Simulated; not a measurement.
## Atom list for Glassy Na2MgSi3O8 (182 atoms)

182 atoms (13 Mg, 26 Na, 104 O, 39 Si) placed at random at 2.58 g/cm³, melted at 4500 K for 20 ps at fixed volume with the Morse and Coulomb pair potential with partial charges (Pedone, Malavasi, Menziani, Cormack and Segre, J. Phys. Chem. B 110, 11780 (2006)). Quenched from 4500 K to 300 K at 20 K/ps and fixed volume, held 5 ps.

This is the geometry as built. Method: Kohn-Sham DFT, PBE, PAW (set soft_2), plane waves; cutoff 420 eV, Γ point, gaussian smearing of 0.025 eV; density 2.58 g/cm³.

Cell vectors (Å):

```
13.325 0.000 0.000
0.000 13.325 0.000
0.000 0.000 13.325
```

Positions in Å, forces in eV/Å, q the Löwdin charge in e:

```csv
atom,x,y,z,q,fx,fy,fz
Mg1,7.28,11.27,1.19,1.62,0.79,-0.24,0.75
Mg2,5.85,11.74,6.87,1.64,-1.00,0.34,-0.31
Mg3,6.02,5.09,11.42,1.59,-0.20,0.54,-0.85
Mg4,7.04,4.08,0.43,1.59,0.97,-0.61,1.95
Mg5,12.91,0.56,2.69,1.61,0.91,-0.61,-0.01
Mg6,2.50,7.48,1.17,1.65,0.20,-0.24,0.06
Mg7,6.65,6.69,1.74,1.61,0.19,0.62,2.20
Mg8,5.73,10.60,3.64,1.63,0.42,-1.05,1.39
Mg9,1.15,2.53,11.35,1.64,-0.59,-0.08,0.10
Mg10,0.64,1.25,6.34,1.60,0.72,-1.25,0.44
Mg11,1.90,3.84,4.68,1.63,0.45,1.97,-0.67
Mg12,11.10,1.50,5.84,1.59,0.69,-0.33,-0.28
Mg13,7.85,7.52,12.81,1.61,0.77,0.50,-1.88
Na14,12.27,10.54,2.71,0.78,-0.12,-0.16,0.40
Na15,4.77,3.29,2.21,0.79,0.06,-0.09,0.56
Na16,2.49,6.25,8.09,0.78,-0.39,1.42,-0.66
Na17,3.09,1.68,8.08,0.79,-0.43,-0.79,-0.57
Na18,11.80,9.29,11.64,0.80,0.18,-0.01,0.00
Na19,9.22,12.26,3.61,0.80,0.02,0.10,-0.49
Na20,12.84,12.35,5.37,0.74,0.07,-0.72,0.44
Na21,10.16,9.25,0.42,0.77,0.30,-0.66,0.42
Na22,12.42,3.53,3.96,0.77,-0.58,0.44,-0.10
Na23,2.35,8.68,3.79,0.79,0.46,-0.47,0.02
Na24,12.36,6.26,9.27,0.81,0.33,0.18,-0.68
Na25,5.94,4.08,5.07,0.79,0.39,-0.36,-0.78
Na26,9.34,11.39,7.70,0.81,0.20,-0.14,0.47
Na27,7.54,6.31,5.16,0.81,0.16,0.85,0.40
Na28,6.40,2.22,11.72,0.77,0.58,-0.03,-0.29
Na29,3.89,4.50,6.63,0.77,-1.03,0.29,-0.29
Na30,13.04,13.18,12.75,0.79,0.14,-0.48,-0.01
Na31,10.50,2.57,8.45,0.82,0.20,-0.10,0.38
Na32,2.42,5.50,10.69,0.77,-0.08,0.64,-0.10
Na33,8.89,2.71,5.08,0.79,-0.43,0.65,-0.36
Na34,12.78,5.63,12.14,0.81,0.16,0.23,0.49
Na35,5.66,6.89,9.17,0.80,0.79,0.47,-0.54
Na36,5.04,0.01,12.68,0.81,-0.17,-0.08,-0.22
Na37,8.54,10.89,11.67,0.79,0.36,-0.23,-0.44
Na38,3.88,2.99,10.09,0.77,0.08,0.04,0.27
Na39,0.69,10.87,0.60,0.79,-0.30,-0.45,0.44
O40,0.66,6.24,1.26,-0.86,1.24,-0.59,-0.12
O41,5.92,12.25,4.82,-1.04,-0.16,-2.45,0.93
O42,10.22,1.29,3.85,-1.01,0.34,-0.81,0.45
O43,0.00,3.91,0.63,-0.84,-2.22,-0.85,-1.80
O44,11.82,11.05,13.06,-1.02,-0.52,0.00,0.17
O45,9.77,4.60,10.60,-0.82,1.26,0.39,-1.72
O46,3.07,1.74,2.88,-0.84,0.58,1.22,-0.17
O47,5.93,0.50,10.49,-0.97,-1.60,1.09,1.04
O48,9.62,7.07,9.61,-0.81,2.20,-0.52,-1.43
O49,2.63,4.52,0.92,-0.81,-0.64,1.36,1.37
O50,10.82,6.05,7.19,-0.80,-2.23,0.32,1.62
O51,12.23,7.55,2.87,-0.79,0.22,-0.17,1.70
O52,7.23,10.34,7.07,-1.01,0.17,1.46,-0.46
O53,9.65,3.40,2.50,-0.82,0.48,0.78,0.14
O54,3.29,10.51,7.47,-0.81,-0.64,-0.31,-1.07
O55,0.09,3.58,10.13,-1.04,-0.44,0.69,1.24
O56,12.95,1.90,12.46,-1.00,1.27,-1.51,-1.86
O57,7.60,8.50,9.04,-0.83,-2.43,-0.57,-1.28
O58,13.14,9.11,9.57,-0.82,-0.15,-0.10,1.51
O59,9.03,8.60,11.47,-1.05,-0.81,-0.13,3.59
O60,4.66,6.54,11.05,-1.05,-0.76,-2.49,-2.26
O61,1.02,4.11,2.96,-1.01,-0.54,-0.84,2.87
O62,2.02,4.35,8.53,-1.02,1.79,-0.28,0.60
O63,4.77,6.59,4.88,-0.82,0.97,-0.96,1.70
O64,12.34,10.04,4.95,-0.98,-2.91,1.51,-2.23
O65,6.92,13.15,0.57,-1.03,-0.42,-1.78,-0.82
O66,10.19,5.98,3.36,-0.82,0.71,0.19,0.26
O67,12.16,0.32,7.48,-1.01,-0.53,1.01,-1.77
O68,11.27,12.73,1.61,-0.99,1.65,1.69,2.32
O69,12.00,11.19,8.30,-0.80,-1.02,1.20,0.75
O70,9.53,9.93,9.46,-0.96,2.73,4.22,-1.45
O71,1.70,9.53,11.53,-0.81,-1.40,-1.37,-0.14
O72,6.34,7.88,6.78,-0.83,0.42,-1.74,-0.36
O73,8.90,8.15,6.91,-0.80,0.25,-0.60,-0.85
O74,3.06,10.91,0.16,-0.81,-0.18,-0.57,1.58
O75,12.71,5.46,5.56,-0.85,-0.54,-0.83,-1.29
O76,10.33,13.10,12.35,-0.80,-0.91,0.57,-1.12
O77,3.70,13.00,1.40,-0.83,1.73,-0.55,-1.03
O78,5.68,8.84,11.50,-0.82,1.71,1.51,-0.24
O79,1.52,10.51,4.99,-0.80,2.00,-0.57,-0.47
O80,6.27,11.27,10.03,-0.79,1.03,-0.52,0.34
O81,0.87,2.19,7.95,-1.06,0.40,-1.28,-0.58
O82,3.33,2.13,0.38,-0.83,1.27,-1.08,-0.65
O83,1.28,0.65,1.33,-0.99,-1.89,-0.17,-0.56
O84,1.54,12.65,6.69,-0.99,-0.59,0.56,-0.61
O85,3.06,6.72,2.86,-1.04,-0.77,0.85,-0.20
O86,5.32,10.89,1.64,-1.03,2.40,-0.82,0.43
O87,7.03,0.50,3.15,-0.83,0.25,-0.02,0.70
O88,7.44,2.45,8.16,-0.81,1.25,-2.08,-0.85
O89,3.72,7.99,13.07,-1.02,-0.66,0.17,0.70
O90,0.94,8.70,1.84,-1.04,1.08,0.75,-0.47
O91,7.10,1.06,5.83,-0.83,-0.13,0.27,-0.79
O92,8.96,1.13,1.48,-0.80,2.31,-0.44,-0.21
O93,10.87,3.56,6.01,-1.02,-1.48,-1.78,-0.51
O94,4.80,9.34,9.05,-0.82,2.14,-0.55,0.71
O95,8.01,4.57,4.12,-1.02,-0.09,-0.90,0.64
O96,12.51,4.09,7.80,-0.84,-0.15,0.27,1.52
O97,4.90,1.37,4.66,-0.81,-0.23,1.27,0.17
O98,7.11,13.14,8.17,-0.84,-0.14,-1.14,-0.47
O99,8.29,5.46,1.63,-1.06,-2.04,0.27,-2.75
O100,0.91,7.08,10.91,-0.95,-1.35,-3.17,0.85
O101,3.92,7.96,7.11,-0.83,-0.63,-1.35,-0.37
O102,2.29,12.19,9.03,-0.82,-0.22,0.07,3.77
O103,9.31,0.99,7.12,-0.99,3.04,-0.15,-1.01
O104,10.79,7.68,5.26,-0.77,-0.08,0.34,1.31
O105,8.00,5.07,8.66,-0.82,-0.04,-1.16,-2.38
O106,0.54,12.15,3.25,-1.03,0.50,-0.54,0.14
O107,0.46,6.65,7.48,-1.01,-0.38,0.96,1.60
O108,7.39,7.71,3.51,-1.00,-0.41,-0.08,-0.12
O109,12.85,1.37,4.72,-1.33,-0.45,-0.28,0.08
O110,11.36,8.52,7.74,-0.79,-0.10,0.78,0.72
O111,9.30,11.32,0.78,-1.03,-2.21,-0.98,-0.61
O112,8.33,12.96,10.49,-0.82,1.10,-0.82,0.49
O113,12.23,7.83,0.30,-0.98,-2.38,0.73,-3.12
O114,1.71,11.99,11.59,-0.83,-0.49,1.45,0.53
O115,3.75,4.31,4.13,-1.05,0.15,-1.21,0.92
O116,7.78,10.38,3.14,-1.06,-0.65,0.91,-0.43
O117,7.66,6.13,10.90,-1.05,-1.59,0.56,2.34
O118,6.05,6.79,13.15,-1.10,2.40,-1.00,0.80
O119,10.85,3.48,12.64,-0.81,2.50,0.36,1.76
O120,4.91,9.14,4.92,-1.00,0.09,2.51,-1.43
O121,10.87,13.22,9.71,-0.82,-3.20,0.86,2.14
O122,9.85,8.60,2.90,-0.83,1.78,0.09,0.52
O123,4.14,12.87,7.28,-1.02,1.83,0.39,0.03
O124,5.90,4.29,7.26,-1.00,-2.41,1.43,-3.29
O125,1.99,5.74,5.68,-1.00,3.87,-3.27,-1.57
O126,6.70,2.37,1.36,-1.04,-1.01,1.46,-0.72
O127,0.02,12.90,9.80,-0.81,0.63,0.42,2.10
O128,6.07,3.82,9.83,-1.05,-1.64,0.11,2.16
O129,2.80,13.08,4.29,-0.79,-0.09,-1.66,0.63
O130,2.20,1.06,10.52,-1.01,0.05,0.86,0.34
O131,4.99,4.01,12.90,-1.04,2.18,0.16,-0.33
O132,2.38,2.10,5.44,-1.02,-1.10,1.88,2.15
O133,3.03,10.99,2.85,-0.82,-0.43,-1.43,0.81
O134,8.21,3.52,12.32,-1.05,-1.69,0.23,0.65
O135,2.60,3.79,11.87,-1.05,-1.01,-0.82,-2.70
O136,3.93,10.67,11.05,-0.80,1.70,0.92,-0.28
O137,7.80,8.61,1.16,-1.10,0.43,0.13,-1.04
O138,0.23,9.62,7.03,-0.81,0.62,0.68,6.53
O139,5.33,5.54,2.50,-1.07,0.65,-0.61,-0.14
O140,2.39,8.56,9.20,-0.81,-0.61,-0.80,0.03
O141,11.54,2.16,1.47,-0.83,0.24,-1.42,1.47
O142,9.64,1.91,10.93,-0.81,0.13,0.38,-1.21
O143,0.62,7.93,5.22,-0.82,0.72,1.71,-2.07
Si144,7.51,8.83,7.38,1.71,0.02,-0.25,2.48
Si145,12.16,2.77,0.10,1.70,-0.13,2.82,1.01
Si146,1.55,12.96,10.24,1.70,1.80,-0.71,-0.97
Si147,0.71,6.51,5.92,1.65,-3.97,-0.72,3.33
Si148,7.78,1.08,7.30,1.67,-1.61,1.07,1.59
Si149,2.77,12.09,7.55,1.65,-0.12,0.37,-2.73
Si150,5.02,7.87,5.81,1.69,-1.21,1.36,0.03
Si151,13.11,7.61,1.54,1.64,1.42,0.56,0.19
Si152,10.64,12.07,0.33,1.56,1.06,-0.78,-1.02
Si153,1.15,8.45,10.31,1.69,1.85,4.04,-0.62
Si154,10.13,1.86,2.34,1.66,-0.54,0.81,0.05
Si155,1.08,4.68,1.55,1.70,0.93,0.39,-1.22
Si156,4.97,7.53,12.22,1.63,-2.23,1.22,1.44
Si157,8.24,8.84,2.77,1.58,-1.10,-0.72,-0.05
Si158,5.28,10.01,10.43,1.75,-0.87,0.40,-0.06
Si159,2.80,1.02,1.42,1.69,-1.83,0.37,2.19
Si160,3.44,3.67,13.16,1.65,-0.03,-0.14,0.30
Si161,6.80,3.89,8.41,1.66,1.95,0.67,2.87
Si162,10.91,7.49,3.71,1.76,-4.13,-1.61,-1.95
Si163,6.21,0.44,4.58,1.70,0.56,0.39,-0.93
Si164,9.03,4.86,2.91,1.65,0.09,0.79,1.05
Si165,0.32,9.51,5.54,1.70,0.03,-0.89,-3.40
Si166,8.79,5.72,9.87,1.72,-0.37,-0.54,1.82
Si167,11.63,4.78,6.66,1.68,3.48,0.55,-2.37
Si168,4.13,5.76,3.57,1.61,0.22,1.23,-1.46
Si169,7.39,0.96,1.56,1.65,-1.66,0.93,1.18
Si170,9.01,8.58,9.88,1.64,-1.42,-1.97,1.03
Si171,12.44,9.66,8.22,1.77,0.86,-1.30,-2.01
Si172,1.96,11.67,3.94,1.67,-1.29,2.88,-0.70
Si173,3.27,1.33,4.46,1.71,0.63,-3.78,-3.20
Si174,2.66,10.74,11.98,1.74,-0.95,-1.13,-2.76
Si175,10.40,7.57,6.86,1.77,1.76,1.09,-1.58
Si176,3.49,9.10,8.18,1.75,-0.71,0.77,-0.63
Si177,6.87,12.81,9.80,1.68,-1.08,0.19,-0.05
Si178,12.14,12.81,8.83,1.73,-0.92,-1.07,-2.65
Si179,9.73,0.33,10.92,1.74,3.25,-2.01,-0.39
Si180,0.59,3.60,8.61,1.58,0.04,-0.04,-0.19
Si181,9.64,3.38,11.64,1.75,-2.00,0.44,0.47
Si182,3.85,11.36,1.51,1.71,-2.06,2.36,-0.22
```

The quench rate of 20 K/ps is many orders above laboratory rates, so the cell is likely richer in defects and strain than a real sample. The force components of 1.3 eV/Å r.m.s. hold both thermal displacement and the mismatch between the potential that made the cell and DFT. The network of bonds at the start is that of the classical potential that made the cell, and needn't be the one that DFT or experiment would give. Only the Γ point is sampled, in a cell whose shortest periodic width is 13 Å. The Löwdin charges lack the electrons that the projection spills, 0.062 e an atom on average.

The r.m.s. force component is 1.31 eV/Å; the longest force, 6.59 eV/Å, acts on O138.

Run time: 23 s on 8 threads of Intel Xeon 6975P-C (Granite Rapids), shared host (SCF and DOS, PBE, Na2MgSi3O8, 182 atoms, k-mesh 1×1×1, cutoff 420 eV).

[Logs are printed without paths, hosts, clocks, repeated set-up lines and the standing remarks that a program may print on its own settings, such as how far it seeks lower states.]

[Hosts, paths, dates, database ids (printed as entryN), source tags and the programs' standing remarks are cut or masked in the printed files.]
